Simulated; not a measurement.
# Charge state 0 of H_i (bond centre, by N) in Al3GaN4 (Pm)

Wanted: the geometry of H_i (bond centre, by N) at charge 0 in Al3GaN4 (Pm), and the states that it brings. We take a cell of 96 host atoms with 1 H put in.

Main program and level: unnamed code; plane-wave PAW DFT, PBEsol; relaxation and single points of a defect supercell.

## (1) The starting structure

The cell holds 97 atoms: 36 Al, 12 Ga, 48 N and 1 H. Its edges and angles: a = 10.087 Å, b = 9.390 Å, c = 10.836 Å, α = 90.0°, β = 90.0°, γ = 90.0°. It derives from Al3GaN4 (space group Pm). Nearest the centre at fractional (0.531, 0.500, 0.501): H97 at 0.00 Å, N78 at 0.95 Å, Al66 at 0.95 Å, N23 at 2.37 Å, Al73 at 2.39 Å, Al91 at 2.40 Å, Al75 at 2.40 Å, N85 at 2.41 Å.

Known beforehand: the electronic dielectric constant, (4.99, 4.79, 4.80), and the static one, (9.98, 8.63, 8.67), from a response run on this crystal (DFPT, PBEsol) at that run's own cell.

The cell's shortest repeat is 9.4 Å.

The total moment is held at 1 μB.

## (2) Relaxation, PBEsol

Random displacements of about 0.05 Å break the site symmetry at the start, so that the relaxation can reach a distorted minimum if there is one. Forces are taken at one point at (¼, ¼, ¼). The electron count is odd, so at least one spin is unpaired; this run locks the moment at 1 μB.

The input, q0_M1.relax/input.yaml:

```yaml
crystal:
  lattice:
    - [5.04346018, 0.0, 0.00012639]
    - [0.0, 3.13005226, 0.0]
    - [-0.00322408, 0.0, 5.41800952]
  atoms:
    - { symbol: Al, position: [0.50022857, 0.5, 0.16733093] }
    - { symbol: Al, position: [0.00091951, 0.5, 0.83480524] }
    - { symbol: Al, position: [0.00108727, 0.0, 0.33169215] }
    - { symbol: Ga, position: [0.49941951, 0.0, 0.66620202] }
    - { symbol: "N", position: [0.11117457, 0.0, 0.66632662] }
    - { symbol: "N", position: [0.12245535, 0.5, 0.16715505] }
    - { symbol: "N", position: [0.6251239, 0.5, 0.84019356] }
    - { symbol: "N", position: [0.62319033, 0.0, 0.32629544] }
  supercell: [2, 3, 2]
  defects:
    - { interstitial: { symbol: H, position: [0.530838, 0.5, 0.500535] } }
basis:
  ecutwfc: 420
  xc_grid: 2
hamiltonian:
  xc: pbesol
kpoints:
  mp_grid: { grid: [1, 1, 1], shift: [0.25, 0.25, 0.25] }
magnetization:
  spin_polarized: true
  initial_magnetization: 1
  spin_locking: { lock_magnetization: hard }
scf:
  occupations: { method: fixed }
  max_iter: 100
output:
  forces: true
  charged_corrections: { epsilon: [4.99, 4.79, 4.8], static_epsilon: [9.98, 8.63, 8.67] }
relax:
  f_tol: 0.02
  max_steps: 80
  random_displacement: { amplitude: 0.05, seed: 7166 }
checkpoint:
  write: "../q0_M1.relax.run"
  compress: false
  write_wavefunctions: true
  write_every: 100000
```

Run with:

```bash
dft run input.yaml --threads 4 --pin off --max-ram 7536MiB --backend cpu --events-out ev --progress --plain --runs-dir out
```

Numbers of over 12 decimals in the logs are rounded to 6 here.

Log:

```text
[... repeated set-up lines and file paths are left out, and long positions are rounded to six places ...]
Engine: dft, aarch64-unknown-linux-gnu
Pseudopotentials: kind: paw
Pseudopotential: Al, paw, valence charge 3, recommended cutoff 420 eV (normal), Al.paw
Pseudopotential: Ga, paw, valence charge 13, recommended cutoff 420 eV (normal), Ga.paw
Pseudopotential: N, paw, valence charge 5, recommended cutoff 420 eV (normal), N.paw
Pseudopotential: H, paw, valence charge 1, recommended cutoff 420 eV (normal), H.paw
Functional definition: PBEsol
  exchange = pbesol_x
  correlation = pbesol_c
Crystal: 97 atoms, lattice volume = 1026.364 Å³
Basis set: ecut = 420 eV, 20007 PW (Γ), exchange–correlation on 144×128×150 points (8 copies of the dense FFT grid, shifted against one another)
Bands: 350, of which v1, the nominal top of the filled ones, is band 253 counted from 1 (252 counted from 0)
Symmetry: 1 space group operations
k-points: 1
Non-local potential: Al, projectors of the file, l = 0: 2, l = 1: 2, l = 2: 1
Non-local potential: Ga, projectors of the file, l = 0: 2, l = 1: 2, l = 2: 3, l = 3: 1
Non-local potential: N, projectors of the file, l = 0: 2, l = 1: 2, l = 2: 1
Non-local potential: H, projectors of the file, l = 0: 2, l = 1: 1
PAW form: soft (Blöchl's): semilocal exchange-correlation on the pseudo side does not see the compensation charge
PAW frozen core: Al, regenerated for the run's functional, and the local potential with it (the file was generated under x = pbe(κ = 0.804, μ = 0.219515), c = pbe(β = 0.066725))
PAW frozen core: Ga, regenerated for the run's functional, and the local potential with it (the file was generated under x = pbe(κ = 0.804, μ = 0.219515), c = pbe(β = 0.066725))
PAW frozen core: N, regenerated for the run's functional, and the local potential with it (the file was generated under x = pbe(κ = 0.804, μ = 0.219515), c = pbe(β = 0.066725))
PAW one-centre angular grid: Al, 110 points (default); XC on 64 Gauss nodes
PAW one-centre angular grid: Ga, 590 points (default); XC on 64 Gauss nodes
PAW one-centre angular grid: N, 110 points (default); XC on 64 Gauss nodes
PAW one-centre angular grid: H, 110 points (default); XC on 64 Gauss nodes
Initial density: superposition of atomic densities (chi_scale 0.1, normalization cell, long waves kept (reshape's long-wave potential 0.14 eV rms))
Starting moments: Σ|m| = 1 μB on 97 of 97 sites
Initial wavefunctions: pseudopotential atomic-orbital guess
Functional: x = pbesol(κ = 0.804, μ = 0.123457), c = pbesol(β = 0.046)
SCF iter   1: F=—  HF=-82141.654895 eV  |F-HF|=—  |Δ(HF+E_count)|=         —  Δρ=6.21e-2 (↑6.16e-2 ↓6.21e-2)  dr2=1.75e2  dr2_m=7.46e-3  M=1.000 μB ∫|m|=1.020 μB  β_m=0.30  ethr=3.10e-3  ⟨swp⟩=4.0  Hψ=2620  notcnv=0  defer=188
preconditioner: auto → Resta (q_TF=auto, 2.424 Å⁻¹)  ε∞=3.7  [insulator: Δε(μ)=0.896 eV  Ē_g=15.857 eV  n_scr=252 (ndim 8)  ℏωp=26.0 eV  f_vac=0.000  ε∞_Penn≈3.7]
spin=Collinear: Resta preconditioning applied to the charge; magnetization (m = ρ↑ − ρ↓) channel mixes plain (no charge-response kernel on spin).
SCF iter   2: F=—  HF=-82101.758293 eV  |F-HF|=—  |Δ(HF+E_count)|=    3.99e1  Δρ=3.29e-2 (↑3.23e-2 ↓3.29e-2)  dr2=4.66e1  dr2_m=4.13e-3  M=1.000 μB ∫|m|=1.020 μB  β_m=0.44  ethr=3.10e-3  ⟨swp⟩=3.0  Hψ=1234  notcnv=0  defer=188
SCF iter   3: F=—  HF=-82088.004320 eV  |F-HF|=—  |Δ(HF+E_count)|=    1.38e1  Δρ=1.27e-2 (↑1.25e-2 ↓1.27e-2)  dr2=3.94e0  dr2_m=2.33e-3  M=1.000 μB ∫|m|=1.033 μB  β_m=0.69  ethr=3.10e-3  ⟨swp⟩=2.5  Hψ=1491  notcnv=0  defer=191
SCF iter   4: F=—  HF=-82086.979836 eV  |F-HF|=—  |Δ(HF+E_count)|=    1.02e0  Δρ=1.53e-3 (↑1.53e-3 ↓1.44e-3)  dr2=7.98e-2  dr2_m=2.59e-4  M=1.000 μB ∫|m|=1.051 μB  β_m=0.78  ethr=7.80e-4  ⟨swp⟩=2.5  Hψ=1026  notcnv=0  defer=191
SCF iter   5: F=—  HF=-82086.994635 eV  |F-HF|=—  |Δ(HF+E_count)|=   1.48e-2  Δρ=8.99e-4 (↑8.99e-4 ↓8.32e-4)  dr2=2.62e-2  dr2_m=2.63e-4  M=1.000 μB ∫|m|=1.050 μB  β_m=0.75  ethr=1.58e-5  ⟨swp⟩=4.5  Hψ=1320  notcnv=0  defer=191
SCF iter   6: F=—  HF=-82086.991911 eV  |F-HF|=—  |Δ(HF+E_count)|=   2.72e-3  Δρ=2.11e-4 (↑2.11e-4 ↓2.11e-4)  dr2=1.61e-3  dr2_m=7.10e-6  M=1.000 μB ∫|m|=1.052 μB  β_m=0.72  ethr=5.18e-6  ⟨swp⟩=3.5  Hψ=1173  notcnv=0  defer=191
SCF iter   7: F=—  HF=-82086.991774 eV  |F-HF|=—  |Δ(HF+E_count)|=   1.37e-4  Δρ=7.25e-5 (↑7.25e-5 ↓7.14e-5)  dr2=1.79e-4  dr2_m=1.37e-6  M=1.000 μB ∫|m|=1.053 μB  β_m=0.70  ethr=3.19e-7  ⟨swp⟩=3.0  Hψ=1257  notcnv=0  defer=191
SCF iter   8: F=—  HF=-82086.991777 eV  |F-HF|=—  |Δ(HF+E_count)|=   2.75e-6  Δρ=3.93e-5 (↑3.93e-5 ↓3.90e-5)  dr2=5.36e-5  dr2_m=4.20e-7  M=1.000 μB ∫|m|=1.053 μB  β_m=0.71  ethr=3.54e-8  ⟨swp⟩=3.0  Hψ=1220  notcnv=0  defer=191
SCF iter   9: F=—  HF=-82086.991784 eV  |F-HF|=—  |Δ(HF+E_count)|=   7.30e-6  Δρ=1.32e-5 (↑1.26e-5 ↓1.32e-5)  dr2=7.22e-6  dr2_m=7.22e-8  M=1.000 μB ∫|m|=1.053 μB  β_m=0.73  ethr=1.98e-9  ⟨swp⟩=3.0  Hψ=2265  notcnv=0
SCF iter  10: F=-82086.991785 eV  HF=-82086.991786 eV  |F-HF|=2.95e-7  |Δ(HF+E_count)|=   1.65e-6  Δρ=3.88e-6 (↑3.74e-6 ↓3.88e-6)  dr2=5.95e-7  dr2_m=3.38e-9  M=1.000 μB ∫|m|=1.053 μB  ethr=1.43e-9  ⟨swp⟩=3.5  Hψ=1719  notcnv=0
SCF 1 converged in 10 iterations: F = -82086.991785 eV  dr2 = 5.95e-7
  greatest PAW one-centre occupation: 0.996 electrons in one spin orbital (limit 2), on the Ga atom at site 51 (counted from 0), in its partial waves of l = 2
relax step   1: F+E_penalty+E_count = -82086.99178531 eV  Δ(F+E_penalty+E_count) = +0.000e0 eV  max|allowed force component| = 4.235e1 eV/Å  Δτ_max = 0.0000 Å  (10 SCF iters, dr2 threshold 1.00e-5 eV, accepted)
[... the SCF cycles and remarks between the steps are left out from here to the last step ...]
relax step   2: F+E_penalty+E_count = -82095.01972359 eV  Δ(F+E_penalty+E_count) = -8.028e0 eV  max|allowed force component| = 1.729e1 eV/Å  Δτ_max = 0.1187 Å  (5 SCF iters, dr2 threshold 1.00e-4 eV, accepted)
relax step   3: F+E_penalty+E_count = -82098.35959294 eV  Δ(F+E_penalty+E_count) = -3.340e0 eV  max|allowed force component| = 6.947e0 eV/Å  Δτ_max = 0.1565 Å  (7 SCF iters, dr2 threshold 1.00e-4 eV, accepted)
relax step   4: F+E_penalty+E_count = -82099.84805661 eV  Δ(F+E_penalty+E_count) = -1.488e0 eV  max|allowed force component| = 1.371e0 eV/Å  Δτ_max = 0.2000 Å  (6 SCF iters, dr2 threshold 1.00e-4 eV, accepted)
relax step   5: F+E_penalty+E_count = -82100.07105128 eV  Δ(F+E_penalty+E_count) = -2.230e-1 eV  max|allowed force component| = 9.213e-1 eV/Å  Δτ_max = 0.1953 Å  (6 SCF iters, dr2 threshold 1.00e-4 eV, accepted)
relax step   6: F+E_penalty+E_count = -82100.16609132 eV  Δ(F+E_penalty+E_count) = -9.504e-2 eV  max|allowed force component| = 2.439e-1 eV/Å  Δτ_max = 0.1855 Å  (5 SCF iters, dr2 threshold 5.31e-5 eV, accepted)
relax step   7: F+E_penalty+E_count = -82100.18290223 eV  Δ(F+E_penalty+E_count) = -1.681e-2 eV  max|allowed force component| = 1.297e-1 eV/Å  Δτ_max = 0.0430 Å  (5 SCF iters, dr2 threshold 4.17e-6 eV, accepted)
relax step   8: F+E_penalty+E_count = -82100.18638148 eV  Δ(F+E_penalty+E_count) = -3.479e-3 eV  max|allowed force component| = 7.167e-2 eV/Å  Δτ_max = 0.0121 Å  (5 SCF iters, dr2 threshold 1.18e-6 eV, accepted)
relax step   9: F+E_penalty+E_count = -82100.18740167 eV  Δ(F+E_penalty+E_count) = -1.020e-3 eV  max|allowed force component| = 4.067e-2 eV/Å  Δτ_max = 0.0140 Å  (5 SCF iters, dr2 threshold 1.45e-6 eV, accepted)
relax step  10: F+E_penalty+E_count = -82100.18791512 eV  Δ(F+E_penalty+E_count) = -5.134e-4 eV  max|allowed force component| = 2.568e-2 eV/Å  Δτ_max = 0.0277 Å  (6 SCF iters, dr2 threshold 5.05e-7 eV, accepted)
SCF iter   1: F=—  HF=-82100.187953 eV  |F-HF|=—  |Δ(HF+E_count)|=         —  Δρ=8.60e-5 (↑7.95e-5 ↓8.60e-5)  dr2=1.55e-4  dr2_m=6.53e-6  M=1.000 μB ∫|m|=1.057 μB  β_m=0.30  ethr=1.11e-7  ⟨swp⟩=4.5  Hψ=1366  notcnv=0  defer=191
SCF iter   2: F=—  HF=-82100.187933 eV  |F-HF|=—  |Δ(HF+E_count)|=   2.02e-5  Δρ=5.78e-5 (↑5.45e-5 ↓5.78e-5)  dr2=6.88e-5  dr2_m=3.54e-6  M=1.000 μB ∫|m|=1.057 μB  β_m=0.57  ethr=3.07e-8  ⟨swp⟩=1.5  Hψ=717  notcnv=0  defer=185
SCF iter   3: F=—  HF=-82100.188058 eV  |F-HF|=—  |Δ(HF+E_count)|=   1.25e-4  Δρ=1.22e-5 (↑1.12e-5 ↓1.22e-5)  dr2=4.13e-6  dr2_m=1.42e-7  M=1.000 μB ∫|m|=1.057 μB  β_m=0.60  ethr=1.36e-8  ⟨swp⟩=2.0  Hψ=994  notcnv=0  defer=185
SCF iter   4: F=—  HF=-82100.188057 eV  |F-HF|=—  |Δ(HF+E_count)|=   4.85e-7  Δρ=3.27e-6 (↑3.08e-6 ↓3.27e-6)  dr2=3.06e-7  dr2_m=7.27e-9  M=1.000 μB ∫|m|=1.057 μB  β_m=0.78  ethr=8.18e-10  ⟨swp⟩=2.5  Hψ=1014  notcnv=0  defer=185
SCF iter   5: F=-82100.188057 eV  HF=-82100.188057 eV  |F-HF|=6.61e-8  |Δ(HF+E_count)|=   6.17e-9  Δρ=1.31e-6 (↑1.31e-6 ↓1.26e-6)  dr2=6.63e-8  dr2_m=3.62e-10  M=1.000 μB ∫|m|=1.057 μB  ethr=1.98e-11  ⟨swp⟩=3.5  Hψ=1719  notcnv=0
SCF 11 converged in 5 iterations: F = -82100.188057 eV  dr2 = 6.63e-8
relax step  11: F+E_penalty+E_count = -82100.18805735 eV  Δ(F+E_penalty+E_count) = -1.422e-4 eV  max|allowed force component| = 7.906e-3 eV/Å  Δτ_max = 0.0035 Å  (5 SCF iters, accepted)
NSCF: frozen V_eff on 1 k-points
the band table was solved once a step of the walk had ended and its energy, with any forces and stress, was formed, with the checks that follow a solve (3266 applications of the Hamiltonian). They found nothing against the state; [...]
SCF converged after 5 iterations
Magnetization: 1.0000 μB (253.0000 up, 252.0000 down)
Absolute magnetization: 1.0594 μB (∫|ρ↑−ρ↓|, with the PAW one-centre terms)
Spin contamination: 0.0019 ħ² per cell (⟨S²⟩ above its minimum at these occupations)
Per-site moments (μB) at R_I (Å): [(5.9886003576903295e-5, 0.775210), (0.000132732, 0.779030), (2.8016128349540083e-5, 0.781247), [... 94 left out ...]
Free energy (F): -82100.188057 eV
Harris-Foulkes:  -82100.188057 eV  (|F-HF|=6.61e-8)
Internal energy: -82100.188057 eV  (E = F + TS)
E sigma→0 (E₀):  -82100.188057 eV
Fermi energy:    10.999175 (↑ 10.999175, ↓ 7.541112) eV
--- Per-component energies (eV) ---
  E_band       = 273.798911
  E_kinetic    = 8701.283774
  E_local      = -38077.314220  (includes V_loc(G=0)·N_el)
  E_nonlocal   = 7716.548817
  E_hartree    = 16756.556489
  E_xc         = -5169.380464
  E_vxc        = -5491.081737  (∫ρ·V_xc dr)
  E_paw        = -45713.910641  (= ΣΔE_a)
  E_vpaw       = -6088.760101  (= ΣTr[D̂ρ^β])
  E_aug_tail   = 0.002371  (compensation charges beyond the density's cutoff)
  E_ewald      = -26326.367665
  E_core_change = 12.393482  (= ΣΔE_core)
  E_smearing   = -0.000000  (= −TS)
  E_closure    = -0.000000  (closes the sum)
  Σ components = -82100.188057   (vs F -82100.188057, Δ=0.00e0)
--- Forces (eV/Å), atoms counted from 1 ---
  atom   1  Al     0.00031737    -0.00000278     0.00013803
  atom   2  Al     0.00021861     0.00013406    -0.00029866
  [... 20 atoms left out ...]
  atom  23  N     -0.00092951    -0.00015986    -0.00056766
  [... 1 atom left out ...]
  atom  25  Al    -0.00108752     0.00034732     0.00092742
  [... 40 atoms left out ...]
  atom  66  Al    -0.00421437    -0.00030117    -0.00160498
  [... 2 atoms left out ...]
  atom  69  N      0.00039584    -0.00039521     0.00090439
  [... 3 atoms left out ...]
  atom  73  Al     0.00445622     0.00006326     0.00197659
  [... 1 atom left out ...]
  atom  75  Al    -0.00338505    -0.00303211     0.00242785
  [... 2 atoms left out ...]
  atom  78  N      0.00742759    -0.00006541     0.00661792
  [... 6 atoms left out ...]
  atom  85  N     -0.00043623     0.00063024     0.00126107
  [... 5 atoms left out ...]
  atom  91  Al    -0.00335225     0.00434907     0.00362734
  [... 5 atoms left out ...]
  atom  97  H     -0.00345367    -0.00011932    -0.00790687
  max |Σ_I F_I| component: 1.26e-4 eV/Å
--- Band table (eV) ---
  k-point 0 ↑: bands = ["-7.5614", "-7.2603", "-7.1494", "-7.0984", [... 342 left out ...] "17.4924", "17.5313", "17.5840", "17.6527"]
  k-point 0 ↓: bands = ["-7.5262", "-7.2001", "-7.1346", "-7.0848", [... 342 left out ...] "17.5163", "17.5434", "17.6021", "17.6665"]
--- Relaxed structure (11 steps of the walk, 11 accepted, 0 SCFs on fresh bases) ---
  F+E_penalty+E_count = -82100.18805735 eV   max|allowed force component| = 7.906e-3 eV/Å
  atoms:
    - { symbol: Al, position: [0.248072, 0.166023, 0.081593] }
    - { symbol: Al, position: [-0.002136, 0.166640, 0.416810] }
    [... 20 atoms left out ...]
    - { symbol: N, position: [0.299993, 0.500630, 0.410233] }
    [... 1 atom left out ...]
    - { symbol: Al, position: [0.252776, 0.500449, 0.579319] }
    [... 40 atoms left out ...]
    - { symbol: Al, position: [0.482558, 0.499776, 0.383674] }
    [... 2 atoms left out ...]
    - { symbol: N, position: [0.553805, 0.329427, 0.323845] }
    [... 3 atoms left out ...]
    - { symbol: Al, position: [0.761975, 0.500551, 0.592269] }
    [... 1 atom left out ...]
    - { symbol: Al, position: [0.501104, 0.328484, 0.674940] }
    [... 2 atoms left out ...]
    - { symbol: N, position: [0.582088, 0.500856, 0.632111] }
    [... 6 atoms left out ...]
    - { symbol: N, position: [0.553531, 0.670824, 0.324704] }
    [... 5 atoms left out ...]
    - { symbol: Al, position: [0.501119, 0.672894, 0.675140] }
    [... 5 atoms left out ...]
    - { symbol: H, position: [0.540381, 0.498778, 0.537677] }
```

Wall time 6.7 min (4 threads of Arm Neoverse V1, shared host); peak memory 3.8 GiB; 26 min of CPU time.

Step by step:

| step | energy less that of the first step (eV) | largest force component (eV/Å) |
| --- | --- | --- |
| 1 | 0.0000 | 42.3484 |
| 2 | -8.0279 | 17.2934 |
| 3 | -11.3678 | 6.9470 |
| 4 | -12.8563 | 1.3710 |
| 5 | -13.0793 | 0.9213 |
| 6 | -13.1743 | 0.2439 |
| 7 | -13.1911 | 0.1297 |
| 8 | -13.1946 | 0.0717 |
| 9 | -13.1956 | 0.0407 |
| 10 | -13.1961 | 0.0257 |
| 11 | -13.1963 | 0.0079 |

The atoms that moved most (Å, from the sites as typed, ahead of the random displacement, the mean shift of all atoms taken out):

```
atom      dx      dy      dz  length
 N78   0.216   0.004   0.528   0.570
 H97   0.102  -0.016   0.404   0.417
Al66  -0.175  -0.007  -0.364   0.404
 N23  -0.121   0.001  -0.105   0.160
Al73   0.125   0.001   0.095   0.157
Al91   0.011   0.054   0.102   0.116
Al75   0.011  -0.050   0.100   0.113
 N69  -0.012  -0.041  -0.099   0.108
```

The largest force component ends at 0.0079 eV/Å, within the tolerance of 0.02 eV/Å. The energy fell by 13.20 eV, counted from the randomly displaced start.

Neighbours of H97 at the end:

| atom | distance (Å) |
| --- | --- |
| N78 | 1.106 |
| Al66 | 1.767 |
| Al75 | 2.220 |
| Al91 | 2.247 |
| Al73 | 2.312 |
| N23 | 2.790 |
| N69 | 2.814 |
| N85 | 2.820 |

(Part 1 of 3 ends here.)

[Logs are printed without paths, hosts, clocks, repeated set-up lines and the standing remarks that a program may print on its own settings, such as how far it seeks lower states.]

[Hosts, paths, dates, database ids (printed as entryN), source tags and the programs' standing remarks are cut or masked in the printed files.]

[A defect's name tells the site on which it was built; relaxed atoms can leave that site.]

[For some hosts the program warned that the k-mesh of the response run may be too coarse for force constants and the static dielectric constant; such warnings are not shown here.]
